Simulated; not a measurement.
BeSe (F-43m): how ε∞ follows the gap

The empty bands of BeSe (F-43m) are shifted up rigidly by Δ, and ε∞ is computed for each shift.

The structure is cubic, space group F-43m (No. 216). The conventional cell has a = 5.070 Å, b = 5.070 Å, c = 5.070 Å, α = 90.00°, β = 90.00°, γ = 90.00°. Se on site c has 4 Be at 2.20 Å as nearest neighbours. Be on site a has 4 Se at 2.20 Å as nearest neighbours.

Method: PBE, independent particles, k-mesh 8×8×8 with interpolation inside its cells, Gaussian parameter 0.1 eV.

Launch of the response step: `dft run input.yaml --threads 4 --pin off --max-ram 8192MiB --backend cpu --events-out ev --progress --plain --runs-dir out`. The series took 71 s in all, on 4 threads of AMD EPYC (Zen 3), with other jobs on the host.

```
Δ (eV)     ε∞
  0.00  6.523
  0.40  6.220
  0.80      ?
  1.20  5.708
  1.60  5.489
  2.00  5.291
```

With one effective transition at E₀ and fixed dipole strength, ε∞ − 1 = A/(E₀ + Δ), so 1/(ε∞ − 1) is linear in Δ.

Working, on the rows shown:

| x = Δ (eV) | y = 1/(ε∞ − 1) |
| --- | --- |
| 0 | 0.181061 |
| 0.4 | 0.191571 |
| 1.2 | 0.212404 |
| 1.6 | 0.222767 |
| 2 | 0.233046 |

Means: x̄ = 1.04, ȳ = 0.20817. Σ(x − x̄)(y − ȳ) = 0.07155, Σ(x − x̄)² = 2.752. Slope = 0.07155 / 2.752 = 0.026; intercept = ȳ − slope · x̄ = 0.18113. Turned back into ε∞, the line misses the rows shown by at most 0.0021.

Problem. What does the fit predict for the withheld row, and how well does it do?

Solution. At x = 0.8 the line gives y = 0.20193, that is 5.952. The run gave 5.950, so the interpolation is off by 0.0022, 0.2 % of the range in the table.

Refitted with all rows, the slope is 0.02599 and the intercept 0.18115. These give E₀ = intercept/slope = 7.0 eV. Over the first step ε∞ falls by 12 % per eV. The cell comes from an older database entry, whose edges can be off by a per cent or so. Excitons are left out and so are local fields; PBE gaps are as a rule too small. Spin-orbit coupling is left out.

[Logs are printed without paths, hosts, clocks, repeated set-up lines and the standing remarks that a program may print on its own settings, such as how far it seeks lower states.]
